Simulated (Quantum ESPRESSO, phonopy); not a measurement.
## CaF2: gap against volume, fitted and tested on a withheld row

System: CaF2, 1 Ca and 2 F in the cell, space group Fm-3m. From the study “CaF2 (Fm-3m): phonons against volume”.

Method: DFT PBE+D3(BJ), scalar-relativistic, plane waves, GBRV ultrasoft pseudopotentials (Quantum ESPRESSO 7.5). Settings shared by all rows: cutoff 45 Ry. The q-mesh is coarse, and the expansion can converge slowly with it.

The table, with one value held back:

```tsv
volume (Å³/atom)	gap (eV)
13.212	7.456
13.416	7.363
13.62	?
13.825	7.184
14.029	7.099
14.301	6.988
```

**Question.** What gap should the row at volume = 13.62 Å³/atom hold? Fit a suitable law to the other rows.

**Law.** While the same band edges bound the gap, it moves smoothly with the deformation; a parabola in u = ln(V/13.825) holds the slope and its change. In symbols, E_g = c0 + c1 u + c2 u², with gap in eV.

**Fit.** Least squares on 5 rows gives c0 = 7.18424, c1 = -5.87828 and c2 = 2.49366.

```tsv
volume (Å³/atom)	u	computed	fit	computed − fit
13.212	-0.045353	7.456	7.4560	0.0000
13.416	-0.030031	7.363	7.3630	0.0000
13.825	0	7.184	7.1842	-0.0002
14.029	0.014648	7.099	7.0987	0.0003
14.301	0.033851	6.988	6.9881	-0.0001
```

The slope at u = 0 is -5.88 eV per unit of ln V, the volume deformation potential of the gap.

**Prediction.** At volume = 13.62 Å³/atom, u = -0.014939, so the law predicts 7.2726 eV. The computed value is 7.272 eV, within one unit of its last digit of the prediction. The row lies between fitted rows, so this is an interpolation. The miss is of the size of the rounding of the printed values.

Wall times in the study that this comes from, which may hold more runs than are used here (PBE+D3(BJ), CaF2, cutoff 45 Ry), on shared hosts:

| program | run | atoms | k-mesh | supercell | hardware | runs | wall time |
| --- | --- | --- | --- | --- | --- | --- | --- |
| Quantum ESPRESSO's pw.x | SCF | 3 | 6×6×6 | – | 8 MPI ranks of Arm Neoverse V2 | 1 | 1.7 s |
| Quantum ESPRESSO's pw.x | cell relaxation | 3 | 8×8×8 | – | 8 MPI ranks of Arm Neoverse V2 | 1 | 7.8 s |
| Quantum ESPRESSO's pw.x | SCF | 3 | 8×8×8 | – | 8 MPI ranks of Arm Neoverse V2 | 6 | 2.6 to 2.8 s each |
| Quantum ESPRESSO's d3hess.x | Hessian of the dispersion term | 3 | 8×8×8 | – | 1 thread of Arm Neoverse V2 | 6 | 2.1 to 2.3 s each |
| Quantum ESPRESSO's ph.x | phonons by linear response | 3 | 8×8×8 | – | 8 MPI ranks of Arm Neoverse V2 | 6 | 38 to 40 s each |
| Quantum ESPRESSO's pw.x | SCF | 24 in the unit cell | 3×3×3 | 2×2×2 | 4 MPI ranks of Arm Neoverse V2 | 7 | 86 s to 2.2 min each |

Each time is that of one step. Some steps read the files of earlier runs, which need not all be listed here.

[Logs are printed without paths, hosts, clocks, repeated set-up lines and the standing remarks that a program may print on its own settings, such as how far it seeks lower states.]

[Hosts, paths, dates, database ids (printed as entryN), source tags and the programs' standing remarks are cut or masked in the printed files.]

[A step with changed settings may run another functional than the one named; its input shows which.]
